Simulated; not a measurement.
# LaAg (Pm-3m): a soft mode frozen in

Which phase does LaAg (Pm-3m) fall into along its unstable mode, and how much energy does it gain?

Main program and level: unnamed code; DFT PBEsol, scalar-relativistic, plane waves, PAW; PAW set soft_1.

## Step 1: The starting structure

Symmetry: Pm-3m, No. 221, cubic system. The conventional cell has a = 3.753 Å, b = 3.753 Å, c = 3.753 Å, α = 90.00°, β = 90.00°, γ = 90.00°. La has 8 Ag at 3.25 Å nearest. Ag has 8 La at 3.25 Å nearest. Farther neighbours are not listed.

## Step 2: The dispersion

The cell comes from relaxations at this level that are not shown. Stability and thermal properties need the whole zone. Linear response on a 4×4×4 q mesh gives force constants as far as a supercell of that size would.

Contents of input.yaml:

```yaml
crystal:
  lattice:
    - [3.7526062995, 0.0, 0.0]
    - [0.0, 3.7526062995, 0.0]
    - [0.0, 0.0, 3.7526062995]
  atoms:
    - { symbol: La, position: [0.5, 0.5, 0.5] }
    - { symbol: Ag, position: [0.0, 0.0, 0.0] }
kpoints:
  mp_grid: { grid: [12, 12, 12] }
hamiltonian:
  xc: pbesol
  pseudopotentials: { kind: paw, paw: { folder: soft_1 }, xc_functional: pbe }
scf:
  occupations: { method: methfessel_paxton, width: 0.2 }
output:
  eigenvalues: true
phonons:
  method: dfpt
  qmesh: [4, 4, 4]
  temperatures: { t_max: 1000, t_step: 50 }
  qpath:
    path:
      - [[0.0, 0.0, 0.0], [0.0, 0.5, 0.0], [0.5, 0.5, 0.0], [0.0, 0.0, 0.0], [0.5, 0.5, 0.5], [0.0, 0.5, 0.0]]
      - [[0.5, 0.5, 0.5], [0.5, 0.5, 0.0]]
    npoints: 10
```

The run is started by

```
dft run input.yaml --threads 4 --pin off --max-ram 10240MiB --backend cpu --events-out ev --progress --plain --runs-dir out
```

Numbers of over 12 decimals in the logs are rounded to 6 here.

What it wrote:

```text
Engine: dft, aarch64-unknown-linux-gnu
Pseudopotentials: kind: paw
Pseudopotential: La, paw, valence charge 11, recommended cutoff 420 eV (normal), soft_1/La.paw
Pseudopotential: Ag, paw, valence charge 19, recommended cutoff 420 eV (normal), soft_1/Ag.paw
Functional definition: PBEsol
  exchange = pbesol_x
  correlation = pbesol_c
Crystal: 2 atoms, lattice volume = 52.844 Å³
Basis set: ecut = 420 eV, 1021 PW (Γ), exchange–correlation on 54×54×54 points (8 copies of the dense FFT grid, shifted against one another)
Bands: 19, of which v1, the nominal top of the filled ones, is band 15 counted from 1 (14 counted from 0)
Symmetry: 48 space group operations
k-points: 84 of 1728
Non-local potential: La, projectors of the file, l = 0: 3, l = 1: 2, l = 2: 2, l = 3: 3
Non-local potential: Ag, projectors of the file, l = 0: 3, l = 1: 2, l = 2: 2, l = 3: 1
PAW form: soft (Blöchl's): semilocal exchange-correlation on the pseudo side does not see the compensation charge
PAW frozen core: La, regenerated for the run's functional, and the local potential with it (the file was generated under x = pbe(κ = 0.804, μ = 0.219515), c = pbe(β = 0.066725))
PAW frozen core: Ag, regenerated for the run's functional, and the local potential with it (the file was generated under x = pbe(κ = 0.804, μ = 0.219515), c = pbe(β = 0.066725))
PAW one-centre angular grid: La, 590 points (default); XC on 64 Gauss nodes
PAW one-centre angular grid: Ag, 590 points (default); XC on 64 Gauss nodes
Initial density: superposition of atomic densities (chi_scale 0.1, normalization cell, long waves kept (reshape's long-wave potential 0.00 eV rms))
Initial wavefunctions: pseudopotential atomic-orbital guess
Functional: x = pbesol(κ = 0.804, μ = 0.123457), c = pbesol(β = 0.046)
SCF iter   1: F=—  HF=-13689.247779 eV  |F-HF|=—  |Δ(HF+E_count)|=         —  Δρ=2.43e-1  dr2=5.18e1  ethr=3.10e-3  ⟨swp⟩=5.9  Hψ=21690  notcnv=0  defer=19
automatic band count: the SCF goes on with 23 bands, as 19 were too few: the levels above may hold too much charge
automatic band count: the SCF goes on with 31 bands, as 23 were too few: they end inside the smearing window of the response
preconditioner: auto → Kerker (q_TF=auto, 2.483 Å⁻¹)  [metal: Δε(μ)=0.003 eV  Ē_g=10.339 eV  σ=0.200 eV  W_gap=0.01  n_scr=18 (ndim 8)  ℏωp=22.8 eV  f_vac=0.000  D(μ)=4.92/eV (n_scr^D=80)]
SCF iter   2: F=—  HF=-13686.404333 eV  |F-HF|=—  |Δ(HF+E_count)|=    2.84e0  S|Δr|=    0.00e0  Δρ=1.35e-1  dr2=1.68e1  ethr=3.10e-3  ⟨swp⟩=2.2  Hψ=4969  notcnv=0  defer=275
SCF iter   3: F=—  HF=-13684.868654 eV  |F-HF|=—  |Δ(HF+E_count)|=    1.54e0  S|Δr|=    0.00e0  Δρ=6.24e-2  dr2=3.73e0  ethr=3.10e-3  ⟨swp⟩=2.0  Hψ=4307  notcnv=0  defer=283
SCF iter   4: F=—  HF=-13684.342727 eV  |F-HF|=—  |Δ(HF+E_count)|=   5.26e-1  S|Δr|=    0.00e0  Δρ=2.34e-2  dr2=4.28e-1  ethr=3.10e-3  ⟨swp⟩=2.3  Hψ=4159  notcnv=0  defer=292
SCF iter   5: F=—  HF=-13684.250203 eV  |F-HF|=—  |Δ(HF+E_count)|=   9.25e-2  S|Δr|=    0.00e0  Δρ=9.77e-3  dr2=7.32e-2  ethr=1.43e-3  ⟨swp⟩=2.0  Hψ=4013  notcnv=0  defer=316
SCF iter   6: F=—  HF=-13684.226451 eV  |F-HF|=—  |Δ(HF+E_count)|=   2.38e-2  S|Δr|=    0.00e0  Δρ=2.65e-3  dr2=4.33e-3  ethr=2.44e-4  ⟨swp⟩=2.0  Hψ=4033  notcnv=0  defer=318
SCF iter   7: F=—  HF=-13684.225335 eV  |F-HF|=—  |Δ(HF+E_count)|=   1.12e-3  S|Δr|=    0.00e0  Δρ=1.31e-3  dr2=1.54e-3  ethr=1.44e-5  ⟨swp⟩=2.0  Hψ=4086  notcnv=0  defer=318
SCF iter   8: F=—  HF=-13684.225040 eV  |F-HF|=—  |Δ(HF+E_count)|=   2.96e-4  S|Δr|=    0.00e0  Δρ=5.43e-4  dr2=2.95e-4  ethr=5.12e-6  ⟨swp⟩=1.2  Hψ=2343  notcnv=0  defer=318
SCF iter   9: F=—  HF=-13684.224967 eV  |F-HF|=—  |Δ(HF+E_count)|=   7.33e-5  S|Δr|=    0.00e0  Δρ=7.33e-5  dr2=2.90e-6  ethr=9.84e-7  ⟨swp⟩=2.5  Hψ=2902  notcnv=0  defer=318
SCF iter  10: F=—  HF=-13684.224963 eV  |F-HF|=—  |Δ(HF+E_count)|=   3.79e-6  S|Δr|=    0.00e0  Δρ=2.25e-5  dr2=4.75e-7  ethr=9.66e-9  ⟨swp⟩=2.0  Hψ=3451  notcnv=0  defer=318
SCF iter  11: F=—  HF=-13684.224963 eV  |F-HF|=—  |Δ(HF+E_count)|=   1.06e-7  S|Δr|=    0.00e0  Δρ=7.82e-6  dr2=5.71e-8  ethr=1.58e-9  ⟨swp⟩=1.6  Hψ=2478  notcnv=0  defer=318
SCF iter  12: F=—  HF=-13684.224963 eV  |F-HF|=—  |Δ(HF+E_count)|=   1.54e-8  S|Δr|=    0.00e0  Δρ=8.35e-7  dr2=4.90e-10  ethr=1.90e-10  ⟨swp⟩=2.2  Hψ=2910  notcnv=0  defer=318
SCF iter  13: F=-13684.224963 eV  HF=-13684.224963 eV  |F-HF|=5.46e-12  |Δ(HF+E_count)|=  2.13e-10  S|Δr|=    0.00e0  Δρ=1.10e-7  dr2=6.87e-12  ethr=1.00e-12  ⟨swp⟩=11.7  Hψ=14974  notcnv=0
SCF 1 converged in 13 iterations: F = -13684.224963 eV  dr2 = 6.87e-12
  greatest PAW one-centre occupation: 1.001 electrons in one spin orbital (limit 2), on the Ag atom at site 1 (counted from 0), in its partial waves of l = 0
Initial density: read from a saved state, or passed on in memory by an earlier SCF of this step, an earlier step, the calling program or the single point that the run made first
iter 1 solved again at ethr=2.47e-8 eV; its pass at ethr=3.10e-3 eV (dr2=7.40e-6 eV) is discarded
SCF iter   1: F=—  HF=-13684.224961 eV  |F-HF|=—  |Δ(HF+E_count)|=         —  Δρ=1.44e-7  dr2=5.93e-12  ethr=2.47e-8  ⟨swp⟩=3.9  Hψ=11563  notcnv=0
eigensolver tolerance schedule: the retry pair's looser diagonalisation over-reported the residual by 1249536.14 of it (diagonalisation noise at an unbounded share of the residual, at the tolerance the schedule requests for it); recorded, not acted on — ethr = c·dr2/N_el stays at c = 1.0e-1
preconditioner: auto → Kerker (q_TF=auto, 2.483 Å⁻¹)  [metal: Δε(μ)=0.011 eV  Ē_g=8.929 eV  σ=0.200 eV  W_gap=0.05  n_scr=18 (ndim 8)  ℏωp=22.8 eV  f_vac=0.000  D(μ)=1.97/eV (n_scr^D=18)]
SCF iter   2: F=—  HF=-13684.224963 eV  |F-HF|=—  |Δ(HF+E_count)|=   2.01e-6  S|Δr|=    0.00e0  Δρ=9.60e-8  dr2=3.35e-12  ethr=1.00e-12  ⟨swp⟩=6.1  Hψ=7114  notcnv=0
SCF iter   3: F=-13684.224963 eV  HF=-13684.224963 eV  |F-HF|=3.64e-12  |Δ(HF+E_count)|=  1.82e-12  S|Δr|=    0.00e0  Δρ=5.33e-8  dr2=9.64e-13  ethr=1.00e-12  ⟨swp⟩=1.0  Hψ=3544  notcnv=0
SCF 2 converged in 3 iterations: F = -13684.224963 eV  dr2 = 9.64e-13
phonons: the bands overlap, so this run is a metal and interpolates without the dipole-dipole term. If the crystal is really an insulator or semiconductor, its LO-TO splitting is missing
NSCF: frozen V_eff on 84 k-points
WARN: eigensolver did not converge (k=0): 1 band(s) unlocked after 20 sweeps at ethr=1.46e-12 eV (storage-precision floor; scheduled 1.00e-12 eV) (lowest unlocked band 30, counted from 0; max residual 1.46e-4 eV among the unlocked bands, 1.46e-4 eV over every band; other slots of this pass that fall short are told together in one closing line; warning suppressed until the next SCF loop or pass starts)
WARN: eigensolver did not converge in 2 slots of this pass, the one above among them; of largest residual over every band (k=0): 1 band(s) unlocked (lowest unlocked band 30, counted from 0; max residual 1.46e-4 eV among the unlocked bands, 1.46e-4 eV over every band); of lowest unlocked band (k=0): band 30
NSCF: frozen V_eff on 196 k-points
DFPT response loops at q = (0, 0, 0) (fractional): preconditioner auto → Kerker (q_TF=auto, 2.483 Å⁻¹) (partly filled bands, converged f_vac=0.000); β = 1.00, the filter's whole step (`scf.mixing.beta` (0.50) is not read by the response loops under this deck's `scf.mixing.preconditioner`; to damp them name `kerker` or `kerker_dos`, under which they read `scf.mixing.beta`, and type it under 1.00, their step now; both keys bind the ground state too); Broyden in place of MSR1
NSCF: frozen V_eff on 1176 k-points
DFPT response loops at q = (0, 0, 0.25) (fractional): mixed as the last ones told, above
NSCF: frozen V_eff on 686 k-points
DFPT response loops at q = (0, 0, -0.5) (fractional): mixed as the last ones told, above
NSCF: frozen V_eff on 2016 k-points
DFPT response loops at q = (0, 0.25, 0.25) (fractional): mixed as the last ones told, above
NSCF: frozen V_eff on 1176 k-points
DFPT response loops at q = (0, 0.25, -0.5) (fractional): mixed as the last ones told, above
NSCF: frozen V_eff on 686 k-points
DFPT response loops at q = (0, -0.5, -0.5) (fractional): mixed as the last ones told, above
NSCF: frozen V_eff on 1872 k-points
DFPT response loops at q = (0.25, 0.25, 0.25) (fractional): mixed as the last ones told, above
NSCF: frozen V_eff on 2016 k-points
DFPT response loops at q = (0.25, 0.25, -0.5) (fractional): mixed as the last ones told, above
NSCF: frozen V_eff on 1176 k-points
DFPT response loops at q = (0.25, -0.5, -0.5) (fractional): mixed as the last ones told, above
NSCF: frozen V_eff on 392 k-points
DFPT response loops at q = (-0.5, -0.5, -0.5) (fractional): mixed as the last ones told, above
SCF converged after 13 iterations
Stability not checked: this state was not tested for a lower state beside it, because cold or Methfessel-Paxton smearing, or corrected tetrahedra, fill the levels in a way that the test cannot read (fill_not_monotonic; see scf.lower_state_search)
Free energy (F): -13684.224963 eV
Harris-Foulkes:  -13684.224963 eV  (|F-HF|=5.46e-12)
Internal energy: -13684.227410 eV  (E = F + TS)
E sigma→0 (E₀):  -13684.225575 eV
Entropy (-TS):   0.002447 eV (1.224 meV/atom)
Fermi energy:    13.383075 eV
--- Per-component energies (eV) ---
  E_band       = -339.651831
  E_kinetic    = 653.409223
  E_local      = -3159.399839  (includes V_loc(G=0)·N_el)
  E_nonlocal   = 122.752240
  E_hartree    = 1481.991922
  E_xc         = -300.061808
  E_vxc        = -345.756589  (∫ρ·V_xc dr)
  E_paw        = -9216.412073  (= ΣΔE_a)
  E_vpaw       = -574.641166  (= ΣTr[D̂ρ^β])
  E_aug_tail   = 0.000362  (compensation charges beyond the density's cutoff)
  E_ewald      = -3266.999214
  E_core_change = 0.491776  (= ΣΔE_core)
  E_smearing   = 0.002447  (= −TS)
  E_closure    = -0.000000  (closes the sum)
  Σ components = -13684.224963   (vs F -13684.224963, Δ=0.00e0)
--- Band table (eV; the first three rows and the last of 84) ---
  k-point 0: bands = [... 11 lower, 8.6888, 8.6888, 8.6888, 13.5466, 13.5466, 14.9678, 14.9678, 14.9678, ... 12 higher]
  k-point 1: bands = [... 11 lower, 8.6871, 8.6871, 8.6924, 13.5262, 13.6065, 14.9269, 14.9658, 14.9658, ... 12 higher]
  k-point 2: bands = [... 11 lower, 8.6833, 8.6833, 8.7024, 13.4692, 13.7282, 14.8062, 14.9558, 14.9558, ... 12 higher]
  k-point 83: bands = [... 11 lower, 9.1010, 9.1010, 11.5995, 11.5995, 11.5995, 13.4475, 15.0191, 15.0191, ... 12 higher]
--- Phonons (Γ-DFPT): 2 representative perturbations + reference (Σ response iterations 6) ---
  ASR residual: 2.257e-5 → 0.000e0 eV/Å²; symmetrization residual: 3.629e-6 eV/Å²
  ASR residual per site (eV/Å²): 1.45e-5 2.26e-5
  Γ frequencies (cm⁻¹): 0.00 0.00 0.00 103.69 103.69 103.69
--- Phonons (arbitrary-q DFPT): 10 irreducible q on the 4×4×4 mesh ---
  q = [0.0000, 0.0000, 0.0000] (star 1, of the zone-centre solve; hermiticity 3.02e-6, symmetrization 2.93e-11): -0.00 -0.00 -0.00 103.69 103.69 103.69
  q = [0.0000, 0.0000, 0.2500] (star 6, 4 solved perturbations in 1848 linear systems a pass and spin channel, the states on 588 of 1728 k-point pairs; hermiticity 8.19e-6, symmetrization 6.72e-13): 36.07 36.07 60.27 96.90 96.90 97.51
  q = [0.0000, 0.0000, -0.5000] (star 3, 4 solved perturbations in 1078 linear systems a pass and spin channel, the states on 343 of 1728 k-point pairs; hermiticity 1.09e-13, symmetrization 4.13e-12): 64.70 64.70 70.80 79.50 79.50 99.52
  q = [0.0000, 0.2500, 0.2500] (star 12, 4 solved perturbations in 3108 linear systems a pass and spin channel, the states on 1008 of 1728 k-point pairs; hermiticity 3.66e-6, symmetrization 8.29e-13): 26.50 45.30 72.55 86.64 89.12 103.22
  q = [0.0000, 0.2500, -0.5000] (star 12, 6 solved perturbations on 588 of 1728 k-point pairs; hermiticity 1.54e-6, symmetrization 1.91e-13): 23.75 47.50 57.37 77.40 95.44 106.22
  q = [0.0000, -0.5000, -0.5000] (star 3, 4 solved perturbations in 1078 linear systems a pass and spin channel, the states on 343 of 1728 k-point pairs; hermiticity 4.72e-6, symmetrization 6.76e-13): -23.22 -23.22 53.36 75.33 107.14 107.14
  q = [0.2500, 0.2500, 0.2500] (star 8, 2 solved perturbations on 936 of 1728 k-point pairs; hermiticity 1.97e-6, symmetrization 4.85e-12): 43.39 43.39 55.70 91.94 94.80 94.80
  q = [0.2500, 0.2500, -0.5000] (star 12, 4 solved perturbations in 3108 linear systems a pass and spin channel, the states on 1008 of 1728 k-point pairs; hermiticity 1.47e-6, symmetrization 2.29e-12): 29.66 46.52 68.76 74.27 91.30 102.07
  q = [0.2500, -0.5000, -0.5000] (star 6, 4 solved perturbations in 1848 linear systems a pass and spin channel, the states on 588 of 1728 k-point pairs; hermiticity 4.18e-7, symmetrization 1.35e-12): 34.58 34.58 64.26 72.00 101.17 101.17
  q = [-0.5000, -0.5000, -0.5000] (star 1, 2 solved perturbations on 196 of 1728 k-point pairs; hermiticity 6.57e-14, symmetrization 2.93e-11): 64.76 64.76 64.76 95.70 95.70 95.70
  sum rule: each row above includes the acoustic sum rule's correction from the zone centre's row sums; it moved no ω² by more than (0.24 cm⁻¹)²
  mesh force constants: q→R imaginary residual 3.10e-18; ASR residual 2.257e-5 → 0.000e0 eV/Å²; symmetrization residual 2.220e-15 eV/Å²
  interpolated dispersion: 62 rows × 6 modes
  density of states and harmonic sums: on the 16×16×16 q-mesh, interpolated from the force constants of a 4×4×4 supercell (no non-analytic term)
  largest difference from the sums on the solved wave vectors: F 2.71e-2 eV, S 3.24e-5 and C_V 5.53e-6 eV/K
  zero-point energy: 0.025653 eV/cell   skipped modes (ω ≤ 0): 23, of them read as no rigid motion or as one in doubt: 20 (7.764e-2 modes/cell left out, lowest -23.22 cm⁻¹)   left out of the sums: 1.31e-2 of the cell's modes: C_V's classical limit lies that fraction below 3 k_B per atom; for a crystal, a wire or a layer, F and S can be off by more, and a phonons.interpolated_qmesh denser along its periods is the remedy for the sampling
```

Run time: 7.4 min. Hardware: 4 threads of Arm Neoverse V2, shared host; peak memory 3.2 GiB.

This step gave:

```
volume per atom                                         : 26.42 Å³
gap on the k-mesh                                       : 0 eV
sum-rule residual before enforcement                    : 2.26e-5 eV/Å²
lowest frequency on the path                            : -23.22 cm⁻¹
point group                                             : m-3m
highest frequency on the path or at a solved wavevector : 107.1 cm⁻¹
highest optical mode at the zone centre (no LO-TO term) : 103.7 cm⁻¹
lowest optical zone-centre mode                         : 103.7 cm⁻¹
lowest mode on the q mesh (acoustic modes at Γ apart)   : -23.22 cm⁻¹
```

Frequencies (cm⁻¹) solved at each irreducible wavevector; negative means imaginary. Frequencies by wavevector, by row:

| q in reciprocal lattice units | star | mode 1 | mode 2 | mode 3 | mode 4 | mode 5 | mode 6 |
| --- | --- | --- | --- | --- | --- | --- | --- |
| 0 0 0 | 1 | 0 | 0 | 0 | 103.7 | 103.7 | 103.7 |
| 0 0 0.25 | 6 | 36.1 | 36.1 | 60.3 | 96.9 | 96.9 | 97.5 |
| 0 0 -0.5 | 3 | 64.7 | 64.7 | 70.8 | 79.5 | 79.5 | 99.5 |
| 0 0.25 0.25 | 12 | 26.5 | 45.3 | 72.5 | 86.6 | 89.1 | 103.2 |
| 0 0.25 -0.5 | 12 | 23.8 | 47.5 | 57.4 | 77.4 | 95.4 | 106.2 |
| 0 -0.5 -0.5 | 3 | -23.2 | -23.2 | 53.4 | 75.3 | 107.1 | 107.1 |
| 0.25 0.25 0.25 | 8 | 43.4 | 43.4 | 55.7 | 91.9 | 94.8 | 94.8 |
| 0.25 0.25 -0.5 | 12 | 29.7 | 46.5 | 68.8 | 74.3 | 91.3 | 102.1 |
| 0.25 -0.5 -0.5 | 6 | 34.6 | 34.6 | 64.3 | 72 | 101.2 | 101.2 |
| -0.5 -0.5 -0.5 | 1 | 64.8 | 64.8 | 64.8 | 95.7 | 95.7 | 95.7 |

Interpolated from a 4×4×4 q mesh. Phonon branches along the path, in cm⁻¹:

```csv
point,branch 1,branch 2,branch 3,branch 4,branch 5,branch 6
Γ,0,0,0,104,104,104
halfway,36,36,60,97,97,98
X,65,65,71,80,80,100
halfway,24,48,57,77,95,106
M,-23,-23,53,75,107,107
halfway,26,45,73,87,89,103
Γ,0,0,0,104,104,104
halfway,43,43,56,92,95,95
R,65,65,65,96,96,96
halfway,30,46,69,74,91,102
X,65,65,71,80,80,100
jump to R,65,65,65,96,96,96
halfway,35,35,64,72,101,101
M,-23,-23,53,75,107,107
```

The phonon branches as a text plot (rows in cm⁻¹):

```
    104 |**       *******************               ****      ***
     99 |  *******  *     *    **    ***    *   ****    ** ***
     94 |    *     *       ** **    *   **** ********     *
     88 |     *   *          *             **    *   **
     83 |      *           ** *      ***          *    *   *
     77 |       ***********                          *****     **
     72 |     ***            **      ***           **    *  ***
     66 |    *  ***                          ****** ******** *
     61 |   *  * ***       **  *            **  *     *   *
     56 |          ********             *  *     *      *     ***
     50 |     *            **       *    ** *     *  *     *
     45 |    *    *       *  *          ****      ***  *    *
     39 |  *                  * *      *
     34 |   *      **                              *  *      *
     28 | *                  ***     **             **
     23 |  *         *   * **  * * **
     18 |                       *
     12 |**         *     *      * *
      7 |*                                                    *
      1 |                         *
     -4 |             *
    -10 |
    -15 |            *  **                                     *
    -20 |             ***                                       *
         Γ      X      M          Γ            R        X|R     M
```

Symmetry leaves 10 wavevectors to solve. The lowest mode among them, the acoustic zeros apart, lies at q = (0, -0.5, -0.5) and is imaginary, 23.2i cm⁻¹, so the energy falls along it.

## Step 3: The mode frozen in, largest atomic shift 0 Å

The mode followed lies at q = (0, -0.5, -0.5) with frequency 23.2i cm⁻¹ and is 2-fold degenerate, the softest among the wavevectors solved. At small amplitude the distorted cell has space group no. 10 by a symmetry search on the positions. The undistorted cell that holds it gives the zero of energy on the same k mesh.

System of this step: LaAg. It takes space group Pm-3m (No. 221, cubic). Conventional cell: a = 3.753 Å, b = 3.753 Å, c = 3.753 Å, α = 90.00°, β = 90.00°, γ = 90.00°. Nearest to La lie 8 Ag at 3.25 Å. Ag has 8 La at 3.25 Å nearest. Farther neighbours are not listed.

input.yaml, the sections that differ from step 2:

```yaml
crystal:
  lattice:
    - [-3.7526062995, 0.0, 0.0]
    - [0.0, -3.7526062995, -3.7526062995]
    - [0.0, -3.7526062995, 3.7526062995]
  atoms:
    - { symbol: La, position: [0.5, 0.0, 0.5] }
    - { symbol: La, position: [0.5, 0.5, 0.0] }
    - { symbol: Ag, position: [0.0, 0.5, 0.5] }
    - { symbol: Ag, position: [0.0, 0.0, 0.0] }
kpoints:
  mp_grid: { grid: [12, 8, 8] }
output:
  forces: true
  stress: true
  eigenvalues: true
# hamiltonian, scf: as in step 2
# phonons: removed
```

What it wrote:

```text
[...]
Crystal: 4 atoms, lattice volume = 105.689 Å³
Basis set: ecut = 420 eV, 2045 PW (Γ), exchange–correlation on 54×72×72 points (8 copies of the dense FFT grid, shifted against one another)
Bands: 36, of which v1, the nominal top of the filled ones, is band 30 counted from 1 (29 counted from 0)
Symmetry: 32 space group operations
[...]
k-points: 105 of 768
[...]
k-point 0: bands = [... 26 lower, 9.0886, 10.7172, 13.5457, 13.5466, 14.2439, 14.2439, 14.2640, 14.9516, ... 20 higher]
  k-point 1: bands = [... 26 lower, 9.0503, 10.7327, 13.5471, 13.5945, 13.7142, 14.2773, 14.6258, 14.9148, ... 20 higher]
  k-point 2: bands = [... 26 lower, 8.9411, 10.7324, 13.1784, 13.5594, 13.7375, 14.3574, 14.7109, 14.7144, ... 20 higher]
  k-point 104: bands = [... 26 lower, 10.7168, 10.7168, 14.2439, 14.2439, 14.2464, 14.2464, 14.2664, 14.2664, ... 20 higher]
[key lines of the parts left out:]
SCF converged after 11 iterations
Free energy (F): -27368.447066 eV
Fermi energy:    13.370296 eV
P = ⅓ Tr σ = -0.0033 GPa (-0.033 kbar)
```

The job ended after 9.6 s (4 threads; peak memory 0.74 GiB; 37 s of CPU time).

Numbers from this step:

| Property | Result |
| --- | --- |
| pressure | -0.003307 GPa |
| energy from the undistorted cell | 0 meV/atom |

The run ends at a pressure of 0.00 GPa.

(Continued in part 2 of 3.)

[Logs are printed without paths, hosts, clocks, repeated set-up lines and the standing remarks that a program may print on its own settings, such as how far it seeks lower states.]

[Hosts, paths, dates, database ids (printed as entryN), source tags and the programs' standing remarks are cut or masked in the printed files.]
